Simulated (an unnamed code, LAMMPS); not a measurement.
# Ca2+ triflate in diglyme and diethyl carbonate and dimethoxyethane at 400 K (131 atoms): cheaper and dearer calculations compared

Aim: see how far forces, energy, pressure and gap of Ca2+ triflate in diglyme and diethyl carbonate and dimethoxyethane at 400 K (131 atoms) move when the settings change, and what each change costs. A setting counts as converged where the r.m.s. difference of forces stays under 1 % of the r.m.s. force.

Main program and level: unnamed code; Kohn-Sham DFT, PBE+D3(BJ), PAW (set soft_2), plane waves.

## (1) Set-up

The cell holds 131 atoms: 32 C, 22 O, 68 H, 2 S, 6 F and 1 Ca. Its edges and angles: a = 11.429 Å, b = 11.429 Å, c = 11.429 Å, α = 90.0°, β = 90.0°, γ = 90.0°. 2 diglyme, 2 diethyl carbonate, 2 dimethoxyethane, 1 Ca2+, 2 triflate placed at random, at 1.14 g/cm³; overlaps pushed apart, then 10 ps at 550 K with divalent ions of Li, Roberts, Chakravorty and Merz (J. Chem. Theory Comput. 9, 2733 (2013)); MMFF94 bonds, angles, torsions, charges and radii (Halgren, J. Comput. Chem. 17, 490 (1996)) in harmonic and 12-6 forms; charges of ions scaled by 0.8. Snapshot after 30 ps at 400 K and fixed volume.

What the set-up can't give: The network of contacts between molecules at the start is that of the classical potential that made the cell, and needn't be the one that DFT or experiment would give. The density was typed from a rule of thumb and may lie off the real one at this temperature. Only the Γ point is sampled in the main run, in a cell whose shortest periodic width is 11 Å.

## (2) How the cell was made

A classical potential supplies the starting structure, since it reaches far longer times than DFT.

This step: classical MD, divalent ions of Li, Roberts, Chakravorty and Merz (J. Chem. Theory Comput. 9, 2733 (2013)); MMFF94 bonds, angles, torsions, charges and radii (Halgren, J. Comput. Chem. 17, 490 (1996)) in harmonic and 12-6 forms; charges of ions scaled by 0.8 (LAMMPS 22 Jul 2025 - Update 4).

Input file in.lmp:

```
# Ca2+ triflate in diglyme and diethyl carbonate and dimethoxyethane
units real
atom_style full
boundary p p p
bond_style harmonic
angle_style harmonic
dihedral_style opls
improper_style harmonic
special_bonds lj 0 0 0.5 coul 0 0 0.75
read_data data.lmp
neigh_modify delay 0 every 1 check yes one 4000
comm_modify cutoff 12.0
timestep 0.5
thermo_style custom step time temp pe press density
thermo_modify norm yes
# push overlapping molecules apart
pair_style soft 2.6
pair_coeff * * 0.0
variable a equal ramp(1,60)
fix ad all adapt 1 pair soft a * * v_a
velocity all create 550 467001 mom yes dist gaussian
fix lim all nve/limit 0.03
fix lan all langevin 550 550 50 467002 zero yes
thermo 1000
run 3000 post no
unfix ad
pair_style lj/cut/coul/long 9.0
pair_modify mix arithmetic tail yes
pair_coeff 1 1 0.0678 3.3680   # C
pair_coeff 2 2 0.0763 3.0430   # O
pair_coeff 3 3 0.0216 2.5400   # H
pair_coeff 4 4 0.0678 3.4070   # C
pair_coeff 5 5 0.0763 2.9870   # O
pair_coeff 6 6 0.0763 3.0960   # O
# [... 21 lines left out ...]
compute msd all msd com yes
thermo 7500
fix md all nvt temp 400 400 100
run 30000 post no
print "== T400: mean square displacement over the hold $(c_msd[4]:%.2f) A^2"
unfix md
uncompute msd
write_dump all custom T400.dump id type xs ys zs modify sort id
```

Started as:

```
lmp -in in.lmp -log none -nocite
```

Numbers of over 12 decimals in the logs are rounded to 6 here.

Log:

```text
LAMMPS (22 Jul 2025 - Update 4)
Reading data file ...
  orthogonal box = (0 0 0) to (11.42886 11.42886 11.42886)
  131 atoms
  orthogonal box = (0 0 0) to (11.42886 11.42886 11.42886)
  122 bonds
  212 angles
  188 dihedrals
  2 impropers
WARNING: Bond/angle/dihedral extent > half of periodic box length
   Step          Time           Temp          PotEng         Press         Density
         0   0              550            0.6044376     -6894.2552      1.1380005
      1000   500            516.81555      2.1413489      20184.951      1.1380005
      2000   1000           517.7139       2.0834329      14273.447      1.1380005
[... 47 lines left out ...]
WARNING: Bond/angle/dihedral extent > half of periodic box length
   Step          Time           Temp          PotEng         Press         Density
[... 2 lines left out ...]
     30000   29000          445.43257      0.71827424     8508.4436      1.1380005
     37500   36500          424.23575      0.48279485     7520.2815      1.1380005
     45000   44000          350.63272      0.46820913    -5702.9799      1.1380005
     47000   46000          415.64935      0.54875123     5944.9696      1.1380005
WARNING: Bond/angle/dihedral extent > half of periodic box length
== T400: mean square displacement over the hold 16.33 A^2
```

The input also reads data.lmp (atoms, bonds and types; not printed here).

## (3) Plane-wave single point

This run is the reference for what follows, at a cutoff of 420 eV.

Input file input.yaml:

```yaml
crystal:
  lattice:
    - [11.42886, 0.0, 0.0]
    - [0.0, 11.42886, 0.0]
    - [0.0, 0.0, 11.42886]
  atoms:
    - { symbol: C, position: [0.10524, 0.047, 0.35136] }
    - { symbol: O, position: [0.21198, 0.98744, 0.34909] }
    - { symbol: C, position: [0.26552, 0.99126, 0.22995] }
    - { symbol: C, position: [0.25669, 0.10776, 0.16273] }
    - { symbol: O, position: [0.3329, 0.20665, 0.2103] }
    - { symbol: C, position: [0.32456, 0.31152, 0.13753] }
    - { symbol: C, position: [0.37616, 0.40258, 0.2048] }
    - { symbol: O, position: [0.36564, 0.50956, 0.13896] }
    - { symbol: C, position: [0.40102, 0.60439, 0.20186] }
    - { symbol: H, position: [0.05917, 0.04702, 0.26614] }
    - { symbol: H, position: [0.121, 0.13977, 0.37487] }
    - { symbol: H, position: [0.05628, 0.99484, 0.41168] }
    - { symbol: H, position: [0.22003, 0.93348, 0.17906] }
    - { symbol: H, position: [0.34894, 0.95912, 0.23944] }
    - { symbol: H, position: [0.16474, 0.14572, 0.15666] }
    - { symbol: H, position: [0.27403, 0.10404, 0.06842] }
    - { symbol: H, position: [0.3739, 0.29911, 0.05222] }
    - { symbol: H, position: [0.23106, 0.32865, 0.11826] }
    - { symbol: H, position: [0.34986, 0.3976, 0.29123] }
    - { symbol: H, position: [0.46535, 0.37704, 0.20566] }
    - { symbol: H, position: [0.49593, 0.5944, 0.20332] }
    - { symbol: H, position: [0.35832, 0.58863, 0.28227] }
    - { symbol: H, position: [0.37389, 0.69018, 0.16164] }
    - { symbol: C, position: [0.10903, 0.56572, 0.01495] }
    - { symbol: O, position: [0.12297, 0.63615, 0.91263] }
    - { symbol: C, position: [0.24299, 0.6817, 0.90241] }
    - { symbol: C, position: [0.25813, 0.78165, 0.81242] }
    - { symbol: O, position: [0.2589, 0.74801, 0.68858] }
    - { symbol: C, position: [0.24477, 0.84559, 0.61631] }
    - { symbol: C, position: [0.34807, 0.93687, 0.61098] }
    - { symbol: O, position: [0.45666, 0.89134, 0.56636] }
    - { symbol: C, position: [0.44406, 0.84305, 0.44684] }
    [... 93 atom lines left out ...]
    - { symbol: O, position: [0.91616, 0.11902, 0.81678] }
    - { symbol: C, position: [0.1117, 0.22528, 0.80531] }
    - { symbol: F, position: [0.16996, 0.33247, 0.78306] }
    - { symbol: F, position: [0.13317, 0.17005, 0.70482] }
    - { symbol: F, position: [0.16951, 0.17166, 0.89213] }
    - { symbol: Ca, position: [0.75132, 0.3664, 0.60876] }
kpoints:
  mp_grid: { grid: [1, 1, 1] }
hamiltonian:
  xc: pbe
  dispersion: d3bj
scf:
  occupations: { method: fixed }
output:
  forces: true
  stress: true
  populations: true
  dos:
    method: { smearing: { sigma: 0.15 } }
    de: 0.1
    projected: { site_lists: { C: [C], Ca: [Ca], F: [F], H: [H], O: [O] } }
  eigenvalues: true
  write_density: true
  write_potential: true
  volumetric_format: npy
  elf: true
```

Started as:

```
dft run input.yaml --threads 4 --pin off --max-ram 15872MiB --backend cpu --events-out ev --progress --plain --runs-dir out
```

Log:

```text
Engine: dft, aarch64-unknown-linux-gnu
Pseudopotentials: kind: paw
Pseudopotential: C, paw, valence charge 4, recommended cutoff 420 eV (normal), C.paw
Pseudopotential: O, paw, valence charge 6, recommended cutoff 420 eV (normal), O.paw
Pseudopotential: H, paw, valence charge 1, recommended cutoff 420 eV (normal), H.paw
Pseudopotential: S, paw, valence charge 6, recommended cutoff 420 eV (normal), S.paw
Pseudopotential: F, paw, valence charge 7, recommended cutoff 420 eV (normal), F.paw
Pseudopotential: Ca, paw, valence charge 10, recommended cutoff 420 eV (normal), Ca.paw
[... 5 lines on functional and potentials left out ...]
Crystal: 131 atoms, lattice volume = 1492.824 Å³
Basis set: ecut = 420 eV, 29039 PW (Γ), exchange–correlation on 160×160×160 points (8 copies of the dense FFT grid, shifted against one another)
Bands: 327, of which v1, the nominal top of the filled ones, is band 196 counted from 1 (195 counted from 0)
Symmetry: 1 space group operations
Space group: P1 (ITA 1), of the structure as read, at distance tolerance 1.1e-4 Å
k-points: 1
[... 13 lines on functional and potentials left out ...]
Initial density: superposition of atomic densities (neutral atoms: chi_scale 0, normalization atom), corrected by the library's trained network
Initial wavefunctions: pseudopotential atomic-orbital guess
Functional: x = pbe(κ = 0.804, μ = 0.219515), c = pbe(β = 0.066725)
SCF iter   1: F=—  HF=-30060.482947 eV  |F-HF|=—  |Δ(HF+E_count)|=         —  Δρ=5.25e-3  dr2=5.52e-1  ethr=1.77e-3  ⟨swp⟩=4.0  Hψ=1220  notcnv=0  defer=128
preconditioner: auto → Resta (q_TF=auto, 2.183 Å⁻¹)  ε∞=2.3  [insulator: Δε(μ)=4.057 eV  Ē_g=15.953 eV  n_scr=250 (ndim 8)  ℏωp=18.5 eV  f_vac=0.300  ε∞_Penn≈2.3]
SCF iter   2: F=—  HF=-30060.355409 eV  |F-HF|=—  |Δ(HF+E_count)|=   1.28e-1  Δρ=2.74e-3  dr2=1.30e-1  ethr=1.41e-4  ⟨swp⟩=3.0  Hψ=580  notcnv=0  defer=127
SCF iter   3: F=—  HF=-30060.349373 eV  |F-HF|=—  |Δ(HF+E_count)|=   6.04e-3  Δρ=1.50e-3  dr2=4.38e-2  ethr=3.32e-5  ⟨swp⟩=3.0  Hψ=384  notcnv=0  defer=129
SCF iter   4: F=—  HF=-30060.341732 eV  |F-HF|=—  |Δ(HF+E_count)|=   7.64e-3  Δρ=4.92e-4  dr2=5.10e-3  ethr=1.12e-5  ⟨swp⟩=3.0  Hψ=384  notcnv=0  defer=129
SCF iter   5: F=—  HF=-30060.340940 eV  |F-HF|=—  |Δ(HF+E_count)|=   7.92e-4  Δρ=2.81e-4  dr2=1.21e-3  ethr=1.30e-6  ⟨swp⟩=2.0  Hψ=556  notcnv=0  defer=129
SCF iter   6: F=—  HF=-30060.340695 eV  |F-HF|=—  |Δ(HF+E_count)|=   2.45e-4  Δρ=1.11e-4  dr2=1.65e-4  ethr=3.08e-7  ⟨swp⟩=2.0  Hψ=394  notcnv=0  defer=129
SCF iter   7: F=—  HF=-30060.340639 eV  |F-HF|=—  |Δ(HF+E_count)|=   5.61e-5  Δρ=2.91e-5  dr2=1.28e-5  ethr=4.22e-8  ⟨swp⟩=2.0  Hψ=381  notcnv=0  defer=129
SCF iter   8: F=—  HF=-30060.340560 eV  |F-HF|=—  |Δ(HF+E_count)|=   7.97e-5  Δρ=1.62e-5  dr2=3.29e-6  ethr=3.26e-9  ⟨swp⟩=2.0  Hψ=399  notcnv=0  defer=125
SCF iter   9: F=—  HF=-30060.340559 eV  |F-HF|=—  |Δ(HF+E_count)|=   3.89e-7  Δρ=5.48e-6  dr2=4.16e-7  ethr=8.40e-10  ⟨swp⟩=2.0  Hψ=398  notcnv=0  defer=128
SCF iter  10: F=-30060.340559 eV  HF=-30060.340559 eV  |F-HF|=1.85e-8  |Δ(HF+E_count)|=   1.80e-8  Δρ=1.81e-6  dr2=5.28e-8  ethr=2.55e-11  ⟨swp⟩=30.0  Hψ=3526  notcnv=0
SCF 1 converged in 10 iterations: F = -30060.340559 eV  dr2 = 5.28e-8
  greatest PAW one-centre occupation: 0.995 electrons in one spin orbital (limit 2), on the Ca atom at site 130 (counted from 0), in its partial waves of l = 0
WARN: The input density's exchange-correlation potential varies sharply where the density is thin. Do not read a vacuum level from v_tot or v_xc, or from such a field of the output density. On a cell that repeats whose density bears no net charge and no dipole along the vacuum's axis use v_es (v_loc + v_h of the components); [...]
SCF converged after 10 iterations
Free energy (F): -30060.340559 eV
Harris-Foulkes:  -30060.340559 eV  (|F-HF|=1.85e-8)
Internal energy: -30060.340559 eV  (E = F + TS)
E sigma→0 (E₀):  -30060.340559 eV
Fermi energy:    -0.359206 eV
--- Per-component energies (eV) ---
  E_band       = -3562.646058
  E_kinetic    = 9489.714803
  E_local      = -36752.827683  (includes V_loc(G=0)·N_el)
  E_nonlocal   = 2599.398726
  E_hartree    = 14173.743015
  E_xc         = -4578.358903
  E_vxc        = -5716.745940  (∫ρ·V_xc dr)
  E_paw        = -9963.088499  (= ΣΔE_a)
  E_vpaw       = -1529.641808  (= ΣTr[D̂ρ^β])
  E_aug_tail   = -0.029027  (compensation charges beyond the density's cutoff)
  E_ewald      = -5022.784031
  E_disp       = -6.108960  (pairwise vdW)
  E_smearing   = -0.000000  (= −TS)
  E_closure    = -0.000000  (closes the sum)
  Σ components = -30060.340559   (vs F -30060.340559, Δ=0.00e0)
--- Forces (eV/Å), atoms counted from 1 ---
  atom   1  C     -0.01141329     0.47740783    -0.51196853
  atom   2  O      1.66782837    -0.01627253    -1.93084534
  atom   3  C     -1.49914102     3.32105133     1.63726628
  atom   4  C      0.02454507     2.40633106     0.48672779
  atom   5  O     -0.87261265    -1.28508945    -0.72721709
  atom   6  C     -1.66593931    -3.17941549    -1.78220486
  atom   7  C      1.74852601     1.94489056    -2.22002366
  atom   8  O     -1.78691582    -2.36186251    -1.42273746
  atom   9  C      0.93184362     1.01355498    -0.40860921
  atom  10  H      0.00004924    -0.17656216     0.21000498
  atom  11  H     -0.42802105    -0.14630928     0.29969600
  atom  12  H     -0.97948542     0.19940042     0.85287258
  atom  13  H     -1.71291786    -2.10095233    -1.74480629
  atom  14  H      2.60558600    -0.58343578     0.27213371
[...]
atom 130  F     -0.48760537     0.11605450     0.11275595
  atom 131  Ca     0.26786626    -0.44209831     0.78978575
  max |Σ_I F_I| component: 1.50e-4 eV/Å
--- Stress (GPa, compression-positive) ---
        1.602857       0.058094       0.889734
        0.058094       1.544494       0.889557
        0.889734       0.889557       2.405261
  P = ⅓ Tr σ = 1.8509 GPa (18.509 kbar)
--- Band table (eV) ---
  k-point 0: bands = ["-40.2369", "-28.3736", "-26.9687", "-26.3819", [... 311 levels ...], "10.2434", "10.3382", "10.3835", "10.3983", "10.4427", "10.5011", "10.5576", "10.5762", "10.6703", "10.6891", "10.7360", "10.7518"]
--- Löwdin populations: 131 sites ---
  site symbol       q [e]
     0      C      4.2240
     1      O      6.3570
     2      C      4.1065
[...]
130     Ca      8.2633
  spilling = 0.014511 (of n_electrons = 392.000000)
```

Run time: 22 s. Hardware: 4 threads of Arm Neoverse V1, shared host; peak memory 1.8 GiB; 82 s of CPU time.

In the SCF lines HF is the Harris–Foulkes energy and dr2 the Hartree energy of the density residual, in eV; the loop may stop once dr2 is under the threshold and the program's other checks hold. Hψ counts applications of the Hamiltonian.

The program notes that the exchange-correlation potential is rough where the density is thin.

Numbers from this run:

```
free energy                                      : -30060.3406 eV
free energy per atom                             : -229.4682 eV/atom
SCF cycles                                       : 10
pressure                                         : 1.851 GPa
r.m.s. force component                           : 1.117 eV/Å
longest force                                    : 4.708 eV/Å
Fermi energy                                     : -0.3592 eV
gap (highest filled to lowest empty level) : 3.634 eV
spilling of the projection                       : 0.01451
```

The r.m.s. force component of 1.1 eV/Å and the pressure of 1.9 GPa set the scale for the differences below.

## (4) Support functions low

With localised support functions most steps grow linearly with size, though the diagonalisation grows faster unless the density matrix is cut; this run measures error and cost at this size.

This step: Kohn-Sham DFT, PBE+D3(BJ), PAW (set soft_2), localised support functions (low) (unnamed code).

input.yaml, the sections that differ from step 3:

```yaml
scf:
  occupations: { method: fixed }
  eigensolver: { kind: { support_functions: { accuracy: low } } }
  max_iter: 150
output:
  forces: true
  stress: true
  populations: true
  dos:
    method: { smearing: { sigma: 0.08 } }
    de: 0.1
    projected: { site_lists: { C: [C], Ca: [Ca], F: [F], H: [H], O: [O] } }
  eigenvalues: true
# crystal, kpoints, hamiltonian: as in step 3
```

Log:

```text
Warning: scf.eigensolver.kind.support_functions: disabling space-group detection — the functions' gradient is summed over unrotated k-points, so no spatial operation reduces the k-mesh or symmetrises the density; time reversal is kept, so that k and −k are solved as one point where they differ and the mesh holds both, and exact exchange and, on two spinor components, a DFT+U term hold to it where the run has them: [...]
settings of this run that can trade accuracy for cost: scf.eigensolver.kind.support_functions; scf.eigensolver.kind.support_functions.accuracy: low [...]
[...]
Crystal: 131 atoms, lattice volume = 1492.824 Å³
Basis set: ecut = 420 eV, 29039 PW (Γ), exchange–correlation on 180×180×180 points (8 copies of the dense FFT grid, shifted against one another)
Bands: 236, of which v1, the nominal top of the filled ones, is band 196 counted from 1 (195 counted from 0)
Symmetry: 1 space group operations
k-points: 1
[...]
SCF iter   1: F=—  HF=-30175.272901 eV  |F-HF|=—  |Δ(HF+E_count)|=         —  Δρ=2.00e-1  dr2=1.40e3  ethr=1.00e-1
[...]
SCF iter  13: F=—  HF=-30060.920514 eV  |F-HF|=—  |Δ(HF+E_count)|=   2.85e-3  Δρ=4.15e-5  dr2=6.07e-5  ethr=7.53e-8  κ⁻¹=5.3e-5(r=7)
SCF iter  14: F=-30060.924856 eV  HF=-30060.924866 eV  |F-HF|=9.92e-6  |Δ(HF+E_count)|=   4.35e-3  Δρ=2.79e-5  dr2=1.96e-5  ethr=1.55e-8
SCF 1 converged in 14 iterations: F = -30060.949094 eV  dr2 = 1.96e-5
[...]
output.dos: on the support functions the solved levels are converged up to 5.987 eV from the Fermi level, so that the curves end at 5.520 eV, below the run's highest bands: a larger scf.n_extra_bands or scf.max_iter (beside forces or a stress its default or more) can extend them
SCF converged after 14 iterations
Stability not checked: this state was not tested for a lower state beside it, because the mixer in use, unlike msr1, does not test its closes by its own steps (another_mixer; see scf.mixing.algorithm and scf.lower_state_search)
Free energy (F): -30060.949094 eV
[...]
Internal energy: -30060.949094 eV  (E = F + TS)
E sigma→0 (E₀):  -30060.949094 eV
Fermi energy:    -0.359118 eV
[...]
Σ components = -30060.949094   (vs F -30060.949094, Δ=0.00e0)
--- Forces (eV/Å), atoms counted from 1 ---
  atom   1  C     -0.01787923     0.47879020    -0.51106909
  atom   2  O      1.66591016    -0.01540519    -1.93119073
  atom   3  C     -1.49508336     3.30996295     1.63336273
  atom   4  C      0.01857613     2.41166294     0.47630301
[...]
atom 131  Ca     0.26768733    -0.44187770     0.78838488
  max |Σ_I F_I| component: 4.33e-3 eV/Å
--- Stress (GPa, compression-positive) ---
        1.576575       0.058270       0.893588
        0.058271       1.522276       0.887129
        0.893587       0.887127       2.373131
  P = ⅓ Tr σ = 1.8240 GPa (18.240 kbar)
--- Band table (eV) ---
[...]
--- Löwdin populations: 131 sites ---
  site symbol       q [e]
     0      C      4.2238
     1      O      6.3566
     2      C      4.1065
[...]
130     Ca      8.2635
  spilling = 0.014523 (of n_electrons = 392.000000)
[...]
```

The job ended after 2.9 min (4 threads; peak memory 3.5 GiB; 11 min of CPU time).

The program notes that the band table was not solved further than the SCF left it and it switched symmetry off.

Keys that differ from the reference: support_functions.accuracy = "low" and scf.max_iter = 150.

Forces differ from the reference by 6.0 meV/Å r.m.s., 0.54 % of their size, within a tolerance of 1 %; the energy by -4.6 meV/atom and the pressure by -0.027 GPa. It took 2.9 min and 14 cycles; the reference's time can't be set against it, since the two runs asked for unlike analyses.

(Continued in part 2 of 3.)

[Logs are printed without paths, hosts, clocks, repeated set-up lines and the standing remarks that a program may print on its own settings, such as how far it seeks lower states.]

[Hosts, paths, dates, database ids (printed as entryN), source tags and the programs' standing remarks are cut or masked in the printed files.]

[The MMFF94 radii named for the starting cell were scaled by 0.96; in molecules described by MMFF94, hydrogen bound to N, O or S took a small fixed 12-6 site in their place.]
